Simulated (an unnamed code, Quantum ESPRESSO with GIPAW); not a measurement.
**Shieldings and field gradients in CSO**

Aim: the magnetic shielding tensor of every site in CSO and the field gradients at its nuclei.

Main program and level: Quantum ESPRESSO with GIPAW 8.0dev (patched build); DFT, PBE, plane-wave PAW (pslibrary 1.0.0 recipes), scalar-relativistic, GIPAW; a patched development version of the program.

Report form: the programs' logs are mostly left out.

## Step 1: Starting point

The structure is trigonal, space group R3m (No. 160). The conventional cell has a = 6.588 Å, b = 6.588 Å, c = 6.071 Å, α = 90.00°, β = 90.00°, γ = 120.00°. Nearest to S lie 1 C at 1.57 Å. Nearest to O lie 1 C at 1.17 Å. C has 1 O at 1.17 Å and 1 S at 1.57 Å nearest. Farther neighbours and most contacts between anions are not listed.

The cell is a computed entry of the Materials Project; it need not be the form that is stable at ambient conditions.

This structure had its atoms relaxed beforehand (DFT, PBE, plane-wave PAW, default files (PAW set soft_2), scalar-relativistic, the unnamed code), starting from the database entry, since shieldings follow bond lengths closely.

## Step 2: The SCF step

GIPAW is a response on top of the ground state, so the wavefunctions come first. Their errors pass straight into the induced current, hence the tight threshold. No empty states are asked for: the response is solved without them. The mesh has a spacing of 0.38 Å⁻¹ at most. The PAW files were made with ld1.x from the pslibrary 1.0.0 recipes, with GIPAW reconstruction switched on.

File scf.in:

```
&control
  calculation = 'scf'
  prefix = 'x'
  outdir = './tmp/'
  pseudo_dir = './'
/
&system
  ibrav = 0
  nat = 3
  ntyp = 3
  ecutwfc = 55
  ecutrho = 330
  nbnd = 8
/
&electrons
  conv_thr = 1.0d-10
  mixing_beta = 0.7
  electron_maxstep = 100
/
ATOMIC_SPECIES
  S 32.060 S.pbe-n-kjpaw_psl.1.0.0-gipaw.UPF
  O 15.999 O.pbe-n-kjpaw_psl.1.0.0-gipaw.UPF
  C 12.011 C.pbe-n-kjpaw_psl.1.0.0-gipaw.UPF
CELL_PARAMETERS angstrom
  3.29398903 1.90178545 2.02351958
  -3.29398903 1.90178545 2.02351958
  0.00000000 -3.80357090 2.02351958
ATOMIC_POSITIONS crystal
  S 0.54055764 0.54055764 0.54055764
  O 0.99108428 0.99108428 0.99108428
  C 0.79855808 0.79855808 0.79855808
K_POINTS automatic
  4 4 4 0 0 0
```

Started as:

```console
$ mpirun -np 2 pw.x -nk 2 -in scf.in > scf.out
```

Hardware: 2 MPI ranks of Arm Neoverse V2, shared host.

It converged in 44 cycles to an estimated accuracy of 7e-11 Ry, on 13 irreducible k-points.

## Step 3: Magnetic response

A uniform field breaks periodicity, so gipaw.x applies it as a wave of small q and takes the limit. It solves for the first-order states, builds the induced current and gets the field at each nucleus by Biot–Savart; the PAW spheres add what the smooth waves miss near the nuclei. pawproj makes the reconstruction use the PAW data sets' own projectors.

File nmr.in:

```
&inputgipaw
  job = 'nmr'
  prefix = 'x'
  tmp_dir = './tmp/'
  restart_mode = 'from_scratch'
  verbosity = 'low'
  q_gipaw = 0.01
  spline_ps = .true.
  conv_threshold = 1.0d-14
  use_nmr_macroscopic_shape = .true.
  pawproj(1) = .true.
  pawproj(2) = .true.
  pawproj(3) = .true.
/
```

Started as:

```console
$ mpirun -np 2 gipaw.x -in nmr.in > nmr.out
```

The f-sum rule is met to 6.0e-4 of 16.3 (0.004 %). Converged shieldings require that this miss be small, but a small miss does not prove them. gipaw.x warns that with these symmetry operations the susceptibility and the shape term are unreliable; the other terms are not touched.

From the symmetric part of each tensor, with principal values σ11 ≤ σ22 ≤ σ33: σ_iso is their mean, the span is σ33 − σ11 and the skew 3(σ_iso − σ22)/span. (gipaw.x prints an anisotropy in another convention.)

| site | atom no. | atoms in cell | σ_iso (ppm) | span (ppm) | skew |
| --- | --- | --- | --- | --- | --- |
| S | 1 | 1 | 721.3 | 455.2 | 1.00 |
| O | 2 | 1 | 51.6 | 504.8 | 1.00 |
| C | 3 | 1 | 9.6 | 394.9 | 1.00 |

The printed totals hold a macroscopic shape term of 6.8 ppm, which is taken off the shieldings here and below (some reference lines add a sphere's term back, as they say). It is the term of a spherical sample, from the valence susceptibility, a rough estimate, since the susceptibility converges slowly and lacks part of the PAW terms, above all in hexagonal and trigonal cells. Differences within the crystal don't depend on it, but shieldings of different compounds can't be compared to better than a few ppm without it.

An axis of order three or more runs through S, O and C, so two principal values coincide and the skew is ±1. In this run the largest span is that of O (site symmetry 3m), with principal values -116.6, -116.6 and 388.2 ppm. On S the most shielded direction lies along its short bond to C: a field along the bond can't mix the bonding orbital with those across it, so the paramagnetic term is smallest there. On O the most shielded direction lies along its short bond to C: a field along the bond can't mix the bonding orbital with those across it, so the paramagnetic term is smallest there.

## Step 4: Field gradients

17O and 33S have a quadrupole moment, which couples to the field gradient and broadens the lines. The gradient is a property of the ground-state density and needs no response; it is taken from a second code that counts the whole PAW charge. C_Q = eQV_zz/h, with Q = -0.02558 barn for 17O, -0.0694 barn for 33S.

This step: DFT, PBE, plane-wave PAW, default files (PAW set soft_2), scalar-relativistic, field gradients (unnamed code), on the same atoms.

File input.yaml:

```yaml
crystal:
  lattice:
    - [3.2939890256, 1.9017854506, 2.0235195782]
    - [-3.2939890256, 1.9017854506, 2.0235195782]
    - [0.0, -3.8035709013, 2.0235195782]
  atoms:
    - { symbol: S, position: [0.5405576403, 0.5405576403, 0.5405576403] }
    - { symbol: O, position: [0.991084284, 0.991084284, 0.991084284] }
    - { symbol: C, position: [0.7985580757, 0.7985580757, 0.7985580757] }
kpoints:
  mp_grid: { grid: [4, 4, 4] }
scf:
  occupations: { method: fixed }
hamiltonian:
  xc: pbe
output:
  forces: false
  stress: false
  efg: { quadrupole_moments_barn: { S: -0.0694, O: -0.02558 } }
```

Started as:

```console
$ dft run input.yaml --threads 2 --pin off --max-ram 4096MiB --backend cpu --events-out ev --progress --plain --runs-dir out
```

The job ended after 0.81 s (2 threads; peak memory 0.29 GiB).

gipaw.x (job efg) gives them too; on PAW files it lacks the augmentation charge of neighbouring atoms. V_zz in 10²¹ V/m²:

```
site  unnamed  gipaw.x  η_Q, first  η_Q, second
   S  16.859   16.553        0.00         0.00
   O   3.453    2.948        0.00         0.00
   C  -3.345   -5.060        0.00         0.00
```

Among gradients over 0.05 the ratio is farthest from one on C, by 51 %; the first column is used below.

The coupling of 33S on S (spin 3/2, C_Q -28.29 MHz) is strong: ν_Q = 3C_Q/[2I(2I−1)] reaches 46 % of the Zeeman splitting at 9.4 T. Second-order theory fails there; such lines are recorded static at high field, or by NQR.

## Step 5: Sites, surroundings and shifts

Spectra are read against a reference compound, and shifts rise as shieldings fall. A slope other than one corrects for the functional's tendency to overstate or understate differences of shielding.

To turn shieldings into shifts, lines fitted to measured solids are used. 13C: δ = (172.7 − σ) / 1.041, zero at TMS, fitted to 5 measured values, from C, C3H4O4 and SiC, with a scatter of 1.3 ppm r.m.s., with σ taken with the shape term of a sphere (6.8 ppm here). Kinds of site that fitted badly were split off after the misses were seen, so the scatter is that of the points kept.

Covalently bonded atoms count as neighbours within 1.18 times the sum of their radii. Otherwise a cation's neighbours lie within 1.2 times its shortest bond (1.3 for large cations, each anion's radius taken off where they differ), and an anion's are the cations that count it.

```
site  atom no.  atoms in cell  surroundings     bonds (Å)  δ_iso (ppm)  C_Q (MHz)   η_Q
   S         1              1    bound to C         1.566            -      -28.3  0.00
   O         2              1    bound to C         1.169            -      -2.14  0.00
   C         3              1           COS  1.17 to 1.57        150.2          -     -
```

Simulated spectrum: 13C MAS at 40 kHz, 9.4 T (100.7 MHz), lines broadened by 2.0 ppm; rigid lattice, with dipolar and J couplings left out. Lines over 1.5 % of the strongest (ppm: area): 547.5: 0.03, 150.2: 1.00, -247.2: 0.03. Spinning sidebands lie 397.4 ppm apart.

Simulated spectrum: 17O fast MAS, 7.05 T (40.7 MHz), central transition to second order, lines broadened by 1.5 ppm; the axis counts ppm from the isotropic position of O, as −Δσ; rigid lattice, with dipolar and J couplings and satellite transitions left out.

offset (ppm), intensity and a bar:
```
      1.5       0.00 
      0.0       0.00 
     -1.6       0.01 
     -3.2       0.02 #
     -4.6       0.10 ###
     -6.2       0.97 #############################
     -6.4       1.00 ##############################
     -7.7       0.67 ####################
     -9.1       0.50 ###############
    -10.7       0.43 #############
    -12.3       0.39 ############
    -13.7       0.36 ###########
    -15.3       0.35 ##########
    -16.8       0.34 ##########
    -18.4       0.35 ##########
    -19.8       0.36 ###########
    -21.4       0.39 ############
    -22.9       0.45 #############
    -24.4       0.61 ##################
    -25.3       0.77 #######################
    -25.9       0.61 ##################
    -27.5       0.10 ###
    -28.9       0.07 ##
    -30.5       0.06 ##
    -32.0       0.06 ##
    -33.6       0.05 ##
    -35.0       0.05 ##
    -36.6       0.05 #
    -38.2       0.05 #
    -39.6       0.05 #
    -41.1       0.03 #
    -42.7       0.00 
    -44.1       0.00 
    -45.7       0.00 
    -47.3       0.00 
    -48.7       0.00
```

Most prominent maxima (ppm: height): -6.4: 1.00, -25.3: 0.77.

Simulated spectrum: 33S static powder, 18.8 T (61.5 MHz), central transition to second order, lines broadened by 556 ppm; the axis counts ppm from the isotropic position of S, as −Δσ; rigid lattice, with dipolar and J couplings and satellite transitions left out.

```csv
offset (ppm),intensity
13405,0.00
12335,0.00
11266,0.01
10196,0.42
9867,0.71
9209,0.41
8139,0.27
7070,0.22
6082,0.19
5013,0.17
3943,0.16
2956,0.15
1886,0.14
817,0.14
-253,0.15
-1240,0.18
-2310,0.18
-3379,0.18
-4366,0.18
-5436,0.18
-6506,0.19
-7493,0.19
-8562,0.20
-9632,0.21
-10702,0.22
-11689,0.23
-12758,0.25
-13828,0.28
-14815,0.32
-15885,0.39
-16955,0.61
-17530,1.00
-17942,0.43
-19011,0.01
-20081,0.00
-21068,0.00
```

Most prominent maxima (ppm: height): 9867: 0.71, -17530: 1.00.

## Step 6: Result

Each row names what was changed: the structure as given shows what the relaxation did; another functional shows how far the paramagnetic term hangs on the exchange-correlation form; another cutoff tests the basis; another file of one element tests how much hangs on the way the file is built.

Changes of σ_iso (ppm) against the run above (PBE, cutoffs 55 and 330 Ry, mesh 4×4×4). A run is marked as doubtful where the f-sum miss passes 0.015 electrons, or that much for each three atoms in larger cells (with Tl, Pb, Hg, Bi or Sn a third of that, or a mesh spacing over 0.26 Å⁻¹), or where the susceptibility is unphysically large.

| run | f-sum miss | S | O | C |
| --- | --- | --- | --- | --- |
| structure as given | 6.0e-4 | -1.3 | -0.1 | -0.5 |
| Wu-Cohen | 8.0e-4 | -3.5 | -1.5 | -0.7 |
| cutoffs 35 and 330 Ry (marked) | 0.032 | -0.1 | +4.9 | -1.4 |
| file S.pbe-nl-kjpaw | 0.0011 | +0.6 | -1.0 | -0.2 |
| revPBE | 8.0e-4 | +2.9 | +1.7 | +2.5 |

The largest move is +4.9 ppm, on O, from cutoffs 35 and 330 Ry.

## Step 7: What goes wrong with a poor setting

For contrast, the same job on a spoilt input.

Edit scf.in of step 2 so:

```diff
@@ -10,4 +10,4 @@
   ntyp = 3
-  ecutwfc = 55
-  ecutrho = 330
+  ecutwfc = 20
+  ecutrho = 240
   nbnd = 8
```

Started as:

```console
$ mpirun -np 2 pw.x -nk 2 -in scf.in > scf.out
```

This SCF reached its threshold; then the response:

nmr.in is that of step 3.

Started as:

```console
$ mpirun -np 2 gipaw.x -in nmr.in > nmr.out
```

The run ends without an error, but the fault (a cutoff far too low) moves σ_iso of O by +224.2 ppm (both without the shape term); the f-sum rule is missed by 0.68 electrons. Its numbers are not to be used. The PAW projectors and the first-order states are not held by so few waves.

## Step 8: Summary of results

* 13C shift: 150.2 ppm
* 17O shielding without shape term: 51.6 ppm
* 17O size of C_Q: 2.14 MHz
* 33S shielding without shape term: 721.3 ppm
* 33S size of C_Q: 28.29 MHz

In words: 13C has one site (COS), with isotropic shift 150.2 ppm. A finer mesh and a higher cutoff were not carried through on these files. The largest change with the functional is 3.5 ppm in absolute shielding; part of that drops out once each functional has its own reference line. In PBE checks against another PAW code, field gradients made this way came out 2 to 6 % larger on O (three silicas and corundum) and 10 % smaller on Al (corundum alone). This build of gipaw.x prints that it is not audited and that its numbers are no references by themselves. It also reports spline_ps as false although the input sets it; why was not traced. The sphere term behind these shifts is unreliable in hexagonal and trigonal cells, by up to a few ppm.

[Logs are printed without paths, hosts, clocks, repeated set-up lines and the standing remarks that a program may print on its own settings, such as how far it seeks lower states.]

[Hosts, paths, dates, database ids (printed as entryN), source tags and the programs' standing remarks are cut or masked in the printed files.]

[Where no reference line passes its bar on scatter, no shift is given, so a measured shift of this compound may stand uncompared.]
